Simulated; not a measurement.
# O_i (6-fold void) in ZrO2 (P2_1/c), charge −1, part 2 of 2

One charge state (−1) of a self-interstitial in ZrO2 (P2_1/c), run in a cell of 96 host atoms with 1 O put in.

Plane-wave PAW DFT, r2SCAN; relaxation and single points of a defect supercell at fixed charge in a uniform background.

So far: Starting point; Relaxation, r2SCAN.

## 3. Single point on the relaxed structure

Level of this step: plane-wave PAW DFT, r2SCAN; single point of a charged defect supercell on the structure relaxed with r2SCAN; PAW set soft_1.

Defect states can disperse in a cell of this size, so the energy is taken again at a 2×2×2 shifted mesh, on the relaxed structure. This run also reports how far each state near the gap is spread, and the spin density at the nuclei.

The sampling is now a 2×2×2 shifted mesh.

Contents of qm1_M1.point/input.yaml:

```yaml
crystal:
  checkpoint: "../qm1_M1.relax.run"
  host: checkpoint
total_charge: -1
basis:
  ecutwfc: 500
  xc_grid: 2
hamiltonian:
  xc: r2scan
  pseudopotentials: { kind: paw, paw: { folder: soft_1 } }
kpoints:
  mp_grid: { grid: [2, 2, 2], shift: [0.5, 0.5, 0.5] }
magnetization:
  spin_polarized: true
  initial_magnetization: 1
  spin_locking: { lock_magnetization: hard }
scf:
  occupations: { method: fermi_dirac, width: 0.01 }
  max_iter: 80
output:
  forces: true
  eigenvalues: true
  charged_corrections:
    epsilon: [[5.41, 0.0, 0.17], [0.0, 5.46, 0.0], [0.17, 0.0, 5.06]]
    static_epsilon: [[24.57, 0.0, 1.56], [0.0, 22.75, 0.0], [1.56, 0.0, 17.9]]
    defect_position: [0.435378, 0.017799, 0.233722]
  eigenstates: { localisation: true }
  populations: true
  efg: {}
checkpoint:
  read: "../qm1_M1.relax.run"
  write: "../qm1_M1.point.run"
  compress: false
  write_wavefunctions: false
  write_every: 100000
```

Run with:

```sh
> dft run input.yaml --threads 6 --pin off --max-ram 37683MiB --backend cuda --events-out ev --progress --plain --runs-dir out
```

Numbers of over 12 decimals in the logs are rounded to 6 here.

What it wrote:

```text
[...]
crystal.checkpoint: the structure is that of <dir>, a `relax` run, at its step 11: its result, under r2scan at a charge of -1 e; 97 atoms read, 0 with a starting moment; crystal.structure_sha256 for this input is
Zr: output.efg is read without spin–orbit coupling, which moves field gradients at and beside such atoms by some per cent and up to a factor of two; PAW files take it under magnetization.noncollinear and magnetization.spin_orbit
[...]
concurrent solve slots: 4 of 6 are kept, ahead of what memory takes: no pass of the eigensolver takes more rounds on 4
[...]
GPU FFT provider: cuFFT
GPU libraries: cuBLAS 13.8.2, cuFFT 12.4.0, cuSOLVER 12.3.4
Crystal: 97 atoms, lattice volume = 1132.759 Å³
Basis set: ecut = 500 eV, 28759 PW (Γ), exchange–correlation on 160×160×160 points (8 copies of the dense FFT grid, shifted against one another)
Bands: 485, of which v1, the nominal top of the filled ones, is band 388 counted from 1 (387 counted from 0)
Symmetry: 1 space group operations
[...]
k-points: 4 of 8 (time reversal used)
[...]
Stability of the state it starts from, as read at its close in the collinear treatment: not read, because the mixer in use, unlike msr1, does not test its closes by its own steps (another_mixer); its run was given moments
Starting moments: Σ|m| = 1 μB on 97 of 97 sites; this step starts from the density that it was given
[...]
GPU buffer pool allocated for 512000 grid points (all kernels)
[...]
SCF iter   5: F=-171376.764515 eV  HF=-171376.764515 eV  |F-HF|=3.00e-9  |Δ(HF+E_count)|=   4.53e-8  Δρ=1.22e-6 (↑1.12e-6 ↓1.22e-6)  dr2=4.19e-8  dr2_τ=7.15e-10  dr2_m=4.68e-10  M=1.000 μB ∫|m|=1.207 μB  ethr=1.29e-11  ⟨swp⟩=4.2  Hψ=10670  notcnv=0
SCF 1 converged in 5 iterations: F = -171376.764515 eV  dr2 = 4.19e-8
[...]
this state was not tested for a lower state beside it, because the mixer in use, unlike msr1, does not test its closes by its own steps (another_mixer; see scf.mixing.algorithm and scf.lower_state_search)
SCF converged after 5 iterations
Magnetization: 1.0000 μB (388.0000 up, 387.0000 down)
Absolute magnetization: 1.2078 μB (∫|ρ↑−ρ↓|, with the PAW one-centre terms)
[...]
Per-site moments (μB) at R_I (Å): [(-5.39417115192458e-5, 0.842517), (-8.540857147097539e-5, 0.848431), (0.000188958, 0.849757), [... 94 left out ...]
Free energy (F): -171376.764515 eV
[...]
Internal energy: -171376.764515 eV  (E = F + TS)
E sigma→0 (E₀):  -171376.764515 eV
Fermi energy:    11.309261 (↑ 12.364799, ↓ 11.309259) eV
[...]
--- Forces (eV/Å), atoms counted from 1 ---
  atom   1  Zr    -0.00038779     0.00249161     0.00167586
  atom   2  Zr    -0.00330065    -0.00183730     0.00191949
  [... 6 atoms left out ...]
  atom   9  O      0.00483796    -0.00070470    -0.00346100
  [... 15 atoms left out ...]
  atom  25  Zr    -0.01344874     0.00423371     0.00605962
  atom  26  Zr    -0.01011655    -0.00666618     0.00086630
  [... 5 atoms left out ...]
  atom  32  O      0.00477181     0.00205474     0.00497200
  [... 2 atoms left out ...]
  atom  35  O      0.00001688     0.00417493    -0.00206903
  atom  36  O     -0.00083733    -0.00230194     0.00547734
  [... 15 atoms left out ...]
  atom  52  Zr     0.00969785     0.00112391    -0.00289280
  atom  53  O     -0.00276152     0.00042349    -0.00258371
  atom  54  O      0.00003533    -0.00043656     0.00143260
  [... 42 atoms left out ...]
  atom  97  O      0.00762583    -0.00390146     0.00940706
  max |Σ_I F_I| component: 9.59e-4 eV/Å
--- PAW observables at the nuclei: V_zz in 10²¹ V/m², potentials from the cell's mean, atoms counted from 1 ---
  [... 16 lines on atoms farther from the defect left out ...]
  atom   9  O  V_zz =    +1.441601   η = 0.5384   by run symmetry: allowed
            electrostatic potential = -627.482272 V   contact ρ = 2155.061998 e/Å³   contact ρ_s (e/Å³): all electrons +0.034968, valence +0.044931
  [... 30 lines on atoms farther from the defect left out ...]
  atom  25  Zr V_zz =    -5.889132   η = 0.2271   by run symmetry: allowed
[...]
atom  26  Zr V_zz =    -3.472492   η = 0.6379   by run symmetry: allowed
[...]
atom  32  O  V_zz =    -0.864046   η = 0.3261   by run symmetry: allowed
[...]
atom  35  O  V_zz =    +6.628732   η = 0.3656   by run symmetry: allowed
[...]
atom  36  O  V_zz =    -3.544233   η = 0.3896   by run symmetry: allowed
[...]
atom  52  Zr V_zz =    +7.682947   η = 0.9515   by run symmetry: allowed
[...]
atom  53  O  V_zz =    -1.213673   η = 0.8071   by run symmetry: allowed
[...]
atom  54  O  V_zz =    +1.342687   η = 0.9180   by run symmetry: allowed
[...]
atom  97  O  V_zz =   +12.642035   η = 0.3033   by run symmetry: allowed
[...]
F Makov-Payne    = n/a  (the rows are of the electrons' constant alone; dft place-levels tells what screens the charge)
[...]
--- Band table (eV; the first three rows and the last of 8) ---
[...]
[... further k-points left out ...]
--- Löwdin populations: 97 sites ---
  site symbol       q [e]    m [muB]
     0     Zr     10.4516    -0.0008
     1     Zr     10.4584    -0.0015
  [... 6 atoms left out ...]
     8      O      6.7423     0.0056
  [... 15 atoms left out ...]
    24     Zr     10.4785    -0.0318
    25     Zr     10.4574    -0.0247
  [... 5 atoms left out ...]
    31      O      6.7553    -0.0012
  [... 2 atoms left out ...]
    34      O      6.5929     0.3992
    35      O      6.6811     0.0146
  [... 15 atoms left out ...]
    51     Zr     10.4441    -0.0122
    52      O      6.6889     0.0003
    53      O      6.6927     0.0450
  [... 42 atoms left out ...]
    96      O      6.5361     0.5970
  spilling = 0.004184 (of n_electrons = 775.000000)
```

Run time: 29 s. Hardware: 1 × NVIDIA H100 80GB HBM3 with 6 threads of AMD EPYC 7R13 (Zen 3), shared host; peak memory 4 GiB; 2.2 min of CPU time.

Under r2SCAN at a 2×2×2 shifted mesh the largest force component on this structure is 0.01 eV/Å.

States next to the filling edge at the first k-point, on the run's own zero (eigenstates.tsv). The participation number counts the atoms that a state is spread over, of 97; bands count from 0.

```tsv
spin	band	energy (eV)	occupation	participation	largest share on	share
down	381	9.721	1.00	46.9	O47	0.04
down	382	9.787	1.00	50.4	O42	0.04
down	383	9.812	1.00	43.6	O97	0.07
down	384	9.955	1.00	20.1	O12	0.08
down	385	10.010	1.00	20.6	O60	0.07
down	386	10.413	1.00	5.6	O36	0.33
down	387	12.207	0.00	3.0	O97	0.48
down	388	14.413	0.00	58.0	Zr62	0.03
down	389	14.509	0.00	57.4	Zr76	0.04
down	390	14.565	0.00	58.1	Zr52	0.04
down	391	14.671	0.00	52.3	Zr52	0.06
up	382	9.764	1.00	59.4	O30	0.04
up	383	9.779	1.00	42.1	O42	0.05
up	384	9.914	1.00	21.5	O66	0.07
up	385	10.005	1.00	21.5	O60	0.07
up	386	10.152	1.00	7.2	O97	0.24
up	387	10.338	1.00	6.4	O36	0.31
up	388	14.412	0.00	58.0	Zr62	0.03
up	389	14.507	0.00	58.0	Zr76	0.04
up	390	14.559	0.00	58.0	Zr52	0.04
up	391	14.668	0.00	51.5	Zr52	0.06
up	392	14.738	0.00	51.9	Zr86	0.04
```

Under r2SCAN at the first k-point of a 2×2×2 shifted mesh, the highest filled state is spin down, spread over 6 of 97 atoms, and the lowest empty one, 1.79 eV above it, is spin down, spread over 3 of 97 atoms.

Valence electrons by atom (Löwdin), nearest atoms first, with the excess over far atoms of the same element, which can also hold differences between inequivalent host sites (the log counts sites from 0):

```tsv
atom	distance from the centre (Å)	electrons	excess
O97	0.68	6.536	-0.194
Zr25	1.95	10.479	0.022
O9	2.10	6.742	0.012
O54	2.13	6.693	-0.038
O53	2.36	6.689	-0.042
Zr52	2.50	10.444	-0.013
O35	2.56	6.593	-0.138
O32	2.66	6.755	0.025
```

The largest moments in the atoms' spheres: O97 0.53, O35 0.36, O54 0.04, O77 0.02, O36 0.01, Zr25 -0.01 μB.

Contact couplings A = (2/3) μ0 ge μB gN μN ρs / (2S h), for each element's most abundant magnetic isotope:

```tsv
atom	isotope	distance from the centre (Å)	contact spin density (e/Å³)	A (MHz)
O97	17O	0.68	0.767	-68.9
O35	17O	2.56	0.624	-56.0
Zr25	91Zr	1.95	-0.261	16.1
Zr26	91Zr	2.70	-0.204	12.6
O54	17O	2.13	0.111	-9.9
Zr75	91Zr	3.85	-0.115	7.1
O77	17O	5.09	0.0674	-6.1
Zr52	91Zr	2.50	-0.0899	5.6
O9	17O	2.10	0.0350	-3.1
O33	17O	4.50	0.0200	-1.8
```

From the caveats of place-levels on the r2SCAN run of this state at a 2×2×2 shifted mesh, each cut to its opening words:

- charge −1 (1 μB): its displacements don't fall off away from the defect: farther atoms stand 0.027 Å off the host's places
- charge −1 (1 μB): flagged: stability check not made

## 4. Results

| Property | Result |
| --- | --- |
| charge | −1 |
| total moment | 1.00 μB, locked in the input |
| energy gained in the first finished relaxation of this state as set up | 4.97 eV, from the start as set up |
| largest displacement from the places given at the start | 0.70 Å |
| neighbours of O97 | O 2.08, Zr 2.11, Zr 2.23, Zr 2.31, O 2.34, O 2.52 Å |
| highest filled state at the first k-point | spin down, spread over 6 of 97 atoms |
| lowest empty state at the first k-point | 1.79 eV above it, spin down, spread over 3 of 97 atoms |
| largest moment in an atom's sphere | 0.53 μB on O97 |
| largest contact hyperfine coupling | -69 MHz (17O, O97) |

What this shows: At charge −1 the cell relaxes by 4.97 eV from its start (a figure that depends in part on that start) in its first finished relaxation; after the last one (r2SCAN) atoms stand up to 0.70 Å from the places given at the start; at the first k-point the highest filled state is spread over 6 of 97 atoms and the lowest empty one lies 1.79 eV above it. place-levels (r2SCAN) holds charge −1 at 1 μB, and puts (0/−1) at 2.00 eV (no change of the lowest state) and (−1/−2) at 1.24 eV (no change of the lowest state) above the valence top, with a gap of 4.16 eV. The energy fell by 4.970 eV from the randomly displaced start; against the sites as typed, O36 ends farthest off, by 0.70 Å, once the mean shift is taken out. O97 ends 0.68 Å from where it was put, so the defect's name tells the start alone. Against a neutral run at the same places, place-levels reads the difference in charge as narrow (1.33 Å where it is widest against the cell, wide from 1.81 Å); the carrier so read can be that of either run. Limits: r2SCAN makes the gap too small and tends to spread out bound carriers.

[Logs are printed without paths, hosts, clocks, repeated set-up lines and the standing remarks that a program may print on its own settings, such as how far it seeks lower states.]

[Hosts, paths, dates, database ids (printed as entryN), source tags and the programs' standing remarks are cut or masked in the printed files.]

[A defect's name tells the site on which it was built; relaxed atoms can leave that site.]

[For some hosts the program warned that the k-mesh of the response run may be too coarse for force constants and the static dielectric constant; such warnings are not shown here.]
